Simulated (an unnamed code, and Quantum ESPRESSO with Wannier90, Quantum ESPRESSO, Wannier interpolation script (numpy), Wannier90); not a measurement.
**Do two codes agree on the Hall response of NiPt?**

The same cell of NiPt goes through two programs. Which numbers are robust?

Method: PBE, plane waves, spinors with spin–orbit coupling; Wannier interpolation, in the unnamed code, and Quantum ESPRESSO with Wannier90.

Report form: the programs' logs are mostly left out.

## Step 1: Starting point

Symmetry: R-3m, No. 166, trigonal system. The conventional cell has a = 2.707 Å, b = 2.707 Å, c = 12.689 Å, α = 90.00°, β = 90.00°, γ = 120.00°. Ni has 6 Pt at 2.63 Å and 6 Ni at 2.71 Å nearest. Nearest to Pt lie 6 Ni at 2.63 Å and 6 Pt at 2.71 Å. Farther neighbours are not listed.

The cell is taken from the Materials Project. The cell comes from a database of computed structures and need not be a phase that has been made.

## Step 2: Self-consistent run, the unnamed code

Without spin–orbit coupling the anomalous Hall conductivity of a collinear magnet vanishes, so the run uses two-component states. It also sets the energy scale for the windows of the Wannier step. With the coupling on, the direction of the moments lowers the symmetry and decides which components may be finite. A path through the zone is solved too, as a test for the model.

Starting order: parallel moments, majority spin along (0.00, 0.00, 1.00).

Input file input.yaml:

```yaml
crystal:
  lattice:
    - [1.3535998424, 0.7815012334, 4.2296453483]
    - [-1.3535998424, 0.7815012334, 4.2296453483]
    - [0.0, -1.5630024668, 4.2296453483]
  atoms:
    - { symbol: Ni, position: [0.0, 0.0, 0.0], spin: 1.0, spin_axis: [0.0, 0.0, 1.0] }
    - { symbol: Pt, position: [0.5, 0.5, 0.5] }
kpoints:
  mp_grid: { grid: [9, 9, 9] }
  band_path:
    path:
      - [0.0, 0.0, 0.0]
      - [0.5, 0.5, 0.5]
      - [0.8105739669, 0.1894260331, 0.5]
      - [0.5, -0.1894260331, 0.1894260331]
      - [0.5, 0.0, 0.0]
      - [0.0, 0.0, 0.0]
    npoints: 15
scf:
  occupations: { method: fermi_dirac, width: 0.05 }
  n_extra_bands: 18
  max_iter: 120
hamiltonian:
  xc: pbe
  pseudopotentials: { kind: nc_fr }
magnetization:
  noncollinear: true
  spin_orbit: true
basis:
  ecutwfc: 1070.0
output:
  write_bands: true
  eigenvalues: true
checkpoint:
  write: ck
```

Command:

```
> dft run input.yaml --threads 2 --pin off --max-ram 6144MiB --backend cpu --events-out ev --progress --plain --runs-dir out
```

It took 1.7 min on 2 threads of Arm Neoverse V2, shared host; peak memory 0.82 GiB.

Numbers from this step:

| Property | Result |
| --- | --- |
| Fermi energy | 20.76 eV |
| magnetization | 0.9494 μB |

The run ends ferromagnetic, in the typed pattern.

The cutoff lies under the one recommended for these potentials, to save time; total energies need not be converged at it.

## Step 3: Wannier functions

The dense sums are done on a tight-binding model made from this coarse mesh. The frozen window covers the Fermi energy, where the model has to be best; the outer window reaches high to give the trial orbitals states to project on.

Trial orbitals: Ni 4s, Ni 4p, Ni 3d, Pt 6s, Pt 6p and Pt 5d (36 spinor functions). The windows are counted from the Fermi energy of the run before: outer to 44.0 eV above it, frozen to 3.0 eV.

input.yaml, the sections that differ from step 2:

```yaml
kpoints:
  mp_grid: { grid: [9, 9, 9] }
checkpoint:
  read: ck
  post_process_only: true
output:
  wannier:
    kmesh: [6, 6, 6]
    projections:
      - { species: Ni, l: s, shell: 4 }
      - { species: Ni, l: p, shell: 4 }
      - { species: Ni, l: d, shell: 3 }
      - { species: Pt, l: s, shell: 6 }
      - { species: Pt, l: p, shell: 6 }
      - { species: Pt, l: d, shell: 5 }
    seedname: w
    disentanglement: { window: [10.8, 64.81], frozen_window: [10.8, 23.76] }
# crystal, scf, hamiltonian, magnetization, basis: as in step 2
```

Elapsed: 17 min, on 2 threads; peak memory 2.9 GiB.

The run warns that some states missed the solver's threshold; the test on the path below shows whether that reached the model.

The run wrote the overlaps, projections and energies for the next step.

## Step 4: Interpolation on dense meshes

The Berry curvature peaks sharply where spin–orbit coupling splits states near the Fermi energy, so the sum is repeated on finer meshes, and a temperature smooths the occupation step.

A script picks the subspace from the projections, lowers the spread by a short descent, and takes spin and orbital operators from the orthonormalised projections. Pairs of states closer than 0.02 eV are damped in the spin and orbital sums (the key broadening serves the optics alone). Meshes are rounded to multiples of the Wannier mesh, and the results are averaged over the point group, which imposes its zeros and equalities. The tops of the windows are set anew from the energies on the Wannier mesh. The key l_leaves_out drops the listed p shells from the orbital operator. Vectors are given as (σ_yz, σ_zx, σ_xy). The axis is that of the majority spin, which the programs print as a positive magnetization (up less down electrons); the magnetic moment of electrons points against their spin, so papers that count along it give the other sign.

Input file berry.in:

```
seed = w
model = projections
fermi_energy = 20.76205
temperature = 300
threads = 2
electrons = 20
moments = 0.000 0.000 0.755  -0.000 0.000 0.187
meshes = 18 18 18  36 36 36  54 54 54
reduce_mesh = true
outer_window = 10.8 63.58
frozen_window = 10.8 23.76
subspace_iterations = 15
spread_steps = 150
start = atomic
l_leaves_out = 2 5  # p shells of the metals
broadening = 0.1
plane = -0.0 -0.5 -0.5  0 1 0  0 0 1
plane_points = 61
node_window = 0.2
node_mesh = 14
tight_binding_limit = true
bands_file = bands.tsv
path = 0 0 0  0.5 0.5 0.5  0.81057397 0.18942603 0.5  0.5 -0.18942603 0.18942603  0.5 0 -0  0 0 0
check_window = 1.5
```

Command:

```
> python berry.py berry.in
```

Run time: 2.1 min. Hardware: 2 threads; peak memory 0.97 GiB.

The model follows the run's bands within 1.5 eV of the Fermi energy to 3.2 meV r.m.s. and 39 meV at worst, inside the 50 and 400 meV that were set as limits.

On the meshes from coarse to fine the Hall conductivity along the spin axis at 300 K reads 423, 118 and 196 S/cm. The last step changes it by about 40 %, so the sum is not converged.

On the meshes from coarse to fine the spin Hall component z:xy at 300 K reads 1574, 1573 and 1591 (hbar/e) S/cm. The last step changes it by about 1 %, so at the Fermi energy the sum has settled for this model.

T = 300 K, mesh [54, 54, 54]. Anomalous Hall conductivity, xy against shift of the Fermi energy, zero at the neutral filling:

shift of the Fermi energy (eV), anomalous Hall conductivity, xy (S/cm) and a bar from the least value:
```
    -1.50       -879 ##############
    -1.40       -906 ##############
    -1.35       -482 ##################
    -1.25       -152 #####################
    -1.20       -371 ###################
    -1.10       -730 ################
    -1.00       -617 #################
    -0.95       -936 ##############
    -0.85      -2338 
    -0.75      -2359 
    -0.70      -1824 #####
    -0.60      -1342 ##########
    -0.55      -1199 ###########
    -0.45       -938 ##############
    -0.35       -768 ###############
    -0.30       -611 #################
    -0.20       -249 ####################
    -0.10         78 #######################
    -0.05         62 #######################
     0.00        196 ########################
     0.05        422 ###########################
     0.10        570 ############################
     0.20        383 ##########################
     0.30        435 ###########################
     0.35        729 #############################
     0.45        785 ##############################
     0.55        732 #############################
     0.60        705 #############################
     0.70        577 ############################
     0.75        468 ###########################
     0.85        294 #########################
     0.95        226 #########################
     1.00        207 ########################
     1.10        171 ########################
     1.20        149 ########################
     1.25        151 ########################
     1.35        129 ########################
     1.40        106 ########################
     1.50         88 #######################
```

T = 300 K, mesh [54, 54, 54]. The spin Hall conductivity, z:xy by shift of the Fermi energy, zero at the neutral filling:

```
shift of the Fermi energy (eV)  spin Hall conductivity, z:xy ((hbar/e) S/cm)
                         -1.50                                          -660
                         -1.40                                          -805
                         -1.30                                          -398
                         -1.20                                          -128
                         -1.10                                         -41.4
                         -1.00                                           202
                         -0.90                                           449
                         -0.80                                           813
                         -0.65                                          1103
                         -0.55                                          1288
                         -0.45                                          1292
                         -0.35                                          1233
                         -0.25                                          1384
                         -0.15                                          1501
                         -0.05                                          1549
                          0.00                                          1591
                          0.05                                          1680
                          0.15                                          1966
                          0.25                                          1800
                          0.35                                          1716
                          0.45                                          1504
                          0.55                                          1350
                          0.65                                          1145
                          0.80                                           803
                          0.90                                           674
                          1.00                                           575
                          1.10                                           515
                          1.20                                           467
                          1.30                                           404
                          1.40                                           405
                          1.50                                           392
```

## Step 5: SCF on spinors, Quantum ESPRESSO

The second program starts from the same cell and the same pattern of moments (typed as fractions of the valence charge, somewhat larger).

Starting order: parallel moments, majority spin along (0.00, 0.00, 1.00).

Input file scf.in:

```
&control
  calculation = 'scf', prefix = 'w', outdir = './tmp', pseudo_dir = './pseudo'
/
&system
  ibrav = 0, nat = 2, ntyp = 2
  ecutwfc = 83
  occupations = 'smearing', smearing = 'mv', degauss = 0.009996
  nbnd = 55
  noncolin = .true., lspinorb = .true.
  starting_magnetization(1) = 0.083, angle1(1) = 0.0000, angle2(1) = 0.0000
/
&electrons
  conv_thr = 1e-09, mixing_beta = 0.4, mixing_mode = 'TF', electron_maxstep = 100
/
CELL_PARAMETERS angstrom
 1.35359984 0.78150123 4.22964535
 -1.35359984 0.78150123 4.22964535
 0.00000000 -1.56300247 4.22964535
ATOMIC_SPECIES
 Ni 1.0 Ni.upf
 Pt 1.0 Pt.upf
ATOMIC_POSITIONS crystal
 Ni 0.00000000 0.00000000 0.00000000
 Pt 0.50000000 0.50000000 0.50000000
K_POINTS automatic
 9 9 9 0 0 0
```

Command:

```
> OMP_NUM_THREADS=1 mpirun -n 2 pw.x -nk 2 -in scf.in > scf.out
```

Numbers from this step:

* Fermi energy: 20.77 eV
* magnetization: 0, 0, 0.96 μB
* absolute magnetization: 1.08 μB

The run ends ferromagnetic, in the typed pattern.

## Step 6: States on the Wannier mesh

This interface needs every point of a uniform mesh, without symmetry, and many empty states for the outer window.

Input file nscf.in:

```
&control
  calculation = 'nscf', prefix = 'w', outdir = './tmp', pseudo_dir = './pseudo', verbosity = 'low'
/
&system
  ibrav = 0, nat = 2, ntyp = 2
  ecutwfc = 83
  occupations = 'smearing', smearing = 'mv', degauss = 0.009996
  nbnd = 90
  noncolin = .true., lspinorb = .true.
  starting_magnetization(1) = 0.083, angle1(1) = 0.0000, angle2(1) = 0.0000
  nosym = .true., noinv = .true.
/
&electrons
  conv_thr = 1e-09, mixing_beta = 0.4, mixing_mode = 'TF', electron_maxstep = 100, diago_full_acc = .true.
/
CELL_PARAMETERS angstrom
 1.35359984 0.78150123 4.22964535
 -1.35359984 0.78150123 4.22964535
 0.00000000 -1.56300247 4.22964535
ATOMIC_SPECIES
 Ni 1.0 Ni.upf
 Pt 1.0 Pt.upf
ATOMIC_POSITIONS crystal
 Ni 0.00000000 0.00000000 0.00000000
 Pt 0.50000000 0.50000000 0.50000000
K_POINTS crystal
216
 0.0000000000 0.0000000000 0.0000000000 0.00462963
 0.0000000000 0.0000000000 0.1666666667 0.00462963
 0.0000000000 0.0000000000 0.3333333333 0.00462963
 ... (the rest of the uniform mesh)
```

Command:

```
> OMP_NUM_THREADS=1 mpirun -n 2 pw.x -nk 2 -in nscf.in > nscf.out
```

## Step 7: Overlaps, projections and spin matrices

Overlaps between neighbouring points give spreads and the position operator; the spin matrices serve the spin current.

Input file pw2wan.in:

```
&inputpp
  outdir = './tmp', prefix = 'w', seedname = 'w'
  write_mmn = .true., write_amn = .true., write_spn = .true., spn_formatted = .true.
/
```

Command:

```
> OMP_NUM_THREADS=1 mpirun -n 2 pw2wannier90.x -in pw2wan.in > pw2wannier90.out
```

## Step 8: Wannier90

The subspace is chosen for smoothness across the zone with the frozen states kept; with no localisation steps the functions are the projections of the trial orbitals on that subspace.

Input file w.win:

```
num_wann = 36
num_bands = 74
exclude_bands = 1-16
dis_win_max = 67.02
dis_froz_max = 23.77
dis_num_iter = 100
dis_conv_tol = 1e-7
dis_mix_ratio = 0.8
num_iter = 0
conv_tol = 1e-6
conv_window = 4
num_print_cycles = 50
guiding_centres = true
spinors = true
spn_formatted = true
write_u_matrices = true
begin projections
f=0.000000,0.000000,0.000000:s;p;d
f=0.500000,0.500000,0.500000:s;p;d
end projections
begin unit_cell_cart
ang
 1.35359984 0.78150123 4.22964535
 -1.35359984 0.78150123 4.22964535
 0.00000000 -1.56300247 4.22964535
end unit_cell_cart
begin atoms_frac
Ni 0.00000000 0.00000000 0.00000000
Pt 0.50000000 0.50000000 0.50000000
end atoms_frac
mp_grid = 6 6 6
begin kpoints
 0.0000000000 0.0000000000 0.0000000000
 0.0000000000 0.0000000000 0.1666666667
 0.0000000000 0.0000000000 0.3333333333
 ... (the rest of the uniform mesh)
end kpoints
```

Command:

```
> OMP_NUM_THREADS=1 mpirun -n 2 wannier90.x w > wannier90.out
```

Numbers from this step:

```yaml
gauge_invariant_spread: 23.25 Å²
diagonal_spread: 6.66e-4 Å²
off_diagonal_spread: 18.51 Å²
total_spread: 41.76 Å²
```

Interpolated by postw90 (geninterp) along a path through the zone, the model misses the run's bands near the Fermi energy by 5.6 meV r.m.s. (76 meV at most).

## Step 9: Interpolation on dense meshes

The same sums are made on Wannier90's model.

A script takes Wannier90's subspace and gauge as they are, with no iterations of its own, and reads the exact spin matrices. Pairs of states closer than 0.02 eV are damped in the spin and orbital sums (the key broadening serves the optics alone). Meshes are rounded to multiples of the Wannier mesh, and the results are averaged over the point group, which imposes its zeros and equalities. Vectors are given as (σ_yz, σ_zx, σ_xy). The axis is that of the majority spin, which the programs print as a positive magnetization (up less down electrons); the magnetic moment of electrons points against their spin, so papers that count along it give the other sign.

Input file berry.in:

```
seed = w
model = wannier90
reduce_mesh = true
fermi_energy = 20.76791
temperature = 300
threads = 2
electrons = 20
moments = 0.000 -0.000 0.800  -0.000 -0.000 0.214
meshes = 18 18 18  36 36 36  54 54 54
outer_window = 10.76 67.02
frozen_window = 10.76 23.77
broadening = 0.2
plane = -0.5 -0.5 -0.0  1 0 0  0 1 0
plane_points = 61
node_window = 0.2
node_mesh = 14
```

Command:

```
> python berry.py berry.in
```

Wall time 86 s (2 threads); peak memory 0.74 GiB; 2.3 min of CPU time.

The model follows the run's bands within 1.5 eV of the Fermi energy to 5.6 meV r.m.s. and 76 meV at worst, inside the 50 and 400 meV that were set as limits.

On the meshes from coarse to fine the Hall conductivity along the spin axis at 300 K reads 398, 243 and 168 S/cm. The last step changes it by about 45 %, so the sum is not converged.

On the meshes from coarse to fine the spin Hall component z:xy at 300 K reads 1553, 1565 and 1559 (hbar/e) S/cm. The last step changes it by under 1 %, so at the Fermi energy the sum has settled for this model.

## Step 10: Side by side

Potentials: norm-conserving in the unnamed code, norm-conserving in Quantum ESPRESSO (the same PseudoDojo files). Cutoffs 1070 and 1129.3 eV, self-consistent meshes 9×9×9 and 9×9×9, smearing 0.05 and 0.136 eV.

```
                                              quantity   unnamed  Quantum ESPRESSO
          Hall conductivity along the spin axis (S/cm)       196               168
                spin Hall conductivity ((hbar/e) S/cm)      1591              1559
miss along the path near the Fermi energy, r.m.s. (eV)  0.003152            0.0056
```

The runs together. Table of anomalous Hall conductivity by shift of the Fermi energy, zero at the neutral filling:

```
shift of the Fermi energy (eV)  unnamed (S/cm)  Quantum ESPRESSO (S/cm)
                         -1.50           -879                     -876
                         -1.35           -482                     -571
                         -1.20           -371                     -370
                         -1.05           -697                     -659
                         -0.95           -936                    -1027
                         -0.80          -2506                    -2459
                         -0.65          -1447                    -1419
                         -0.50          -1061                    -1077
                         -0.35           -768                     -755
                         -0.20           -249                     -361
                         -0.05           61.8                     14.5
                          0.00            196                      168
                          0.05            422                      472
                          0.20            383                      280
                          0.35            729                      712
                          0.50            740                      762
                          0.65            646                      658
                          0.80            361                      369
                          0.95            226                      229
                          1.05            189                      191
                          1.20            149                      152
                          1.35            129                      127
                          1.50           88.1                     90.1
```

## Step 11: Results

```yaml
hall_conductivity_along_the_spin_axis_dft: 196 S/cm
hall_conductivity_along_the_spin_axis_quantum_espresso: 168 S/cm
spin_hall_conductivity_dft: 1591 (hbar/e) S/cm
spin_hall_conductivity_quantum_espresso: 1559 (hbar/e) S/cm
```

The Hall conductivities, 196 and 168, differ by 14 % of the larger, which lies inside the last mesh step of the sums (78), so no difference between the programs is shown. The spin Hall conductivities, 1591 and 1559, differ by 2.0 % of the larger. In doubt for the unnamed code: the Hall value (not converged in the mesh; on the coarsest mesh the averaging over the point group removed a part that isn't small against it). A shift of the Fermi energy by ±0.1 eV moves the largest component of the unnamed-code model between 61.8 and 570 S/cm, so doping, disorder or another functional can change it much. In doubt for Quantum ESPRESSO: the Hall value (not converged in the mesh; on the coarsest mesh the averaging over the point group removed a part that isn't small against it). Over the scan the two curves (xy) lie furthest apart at a shift of -0.15 eV (101 against -60.9), which is 6.4 % of the larger curve's peak. Both models are summed by one script on like meshes, so this tests the states and the Wannier functions, not the sum. The spin operators differ too: projected for the unnamed code, exact for Quantum ESPRESSO. postw90, at 0 K, on coarse meshes and at the typed Fermi energy, gives a Hall vector of (0, 0, -160) S/cm on 14×14×14; sums at 0 K on such meshes scatter widely, and this one lies far from the dense value. The self-consistent runs give net moments of 0.95 and 0.96 μB a cell. In the results only the spin Hall component with the spin along the moments is given; where spin–orbit splittings are small, it also hangs on the damping of close pairs (0.02 eV here). Only the intrinsic part is computed; wherever there are carriers, scattering adds side-jump and skew parts of either sign. The typed magnetic state was kept; it was not shown to be the lowest, and a real sample may order otherwise. The cell comes from a database of computed structures and need not be a phase that has been made.

[Logs and program files are shortened in this print: banners, set-up blocks, solver, clock and traceback lines can be left out without a mark of their own.]

[Logs are printed without paths, hosts, clocks, repeated set-up lines and the standing remarks that a program may print on its own settings, such as how far it seeks lower states.]

[Hosts, paths, dates, database ids (printed as entryN), source tags and the programs' standing remarks are cut or masked in the printed files.]

[Where a cell is said to come from a database of computed structures, the database is the Materials Project.]

[Lattice constants of own cells that a recipe calls measured were typed without a cited source.]

[This study's Quantum ESPRESSO runs used version 7.5.]
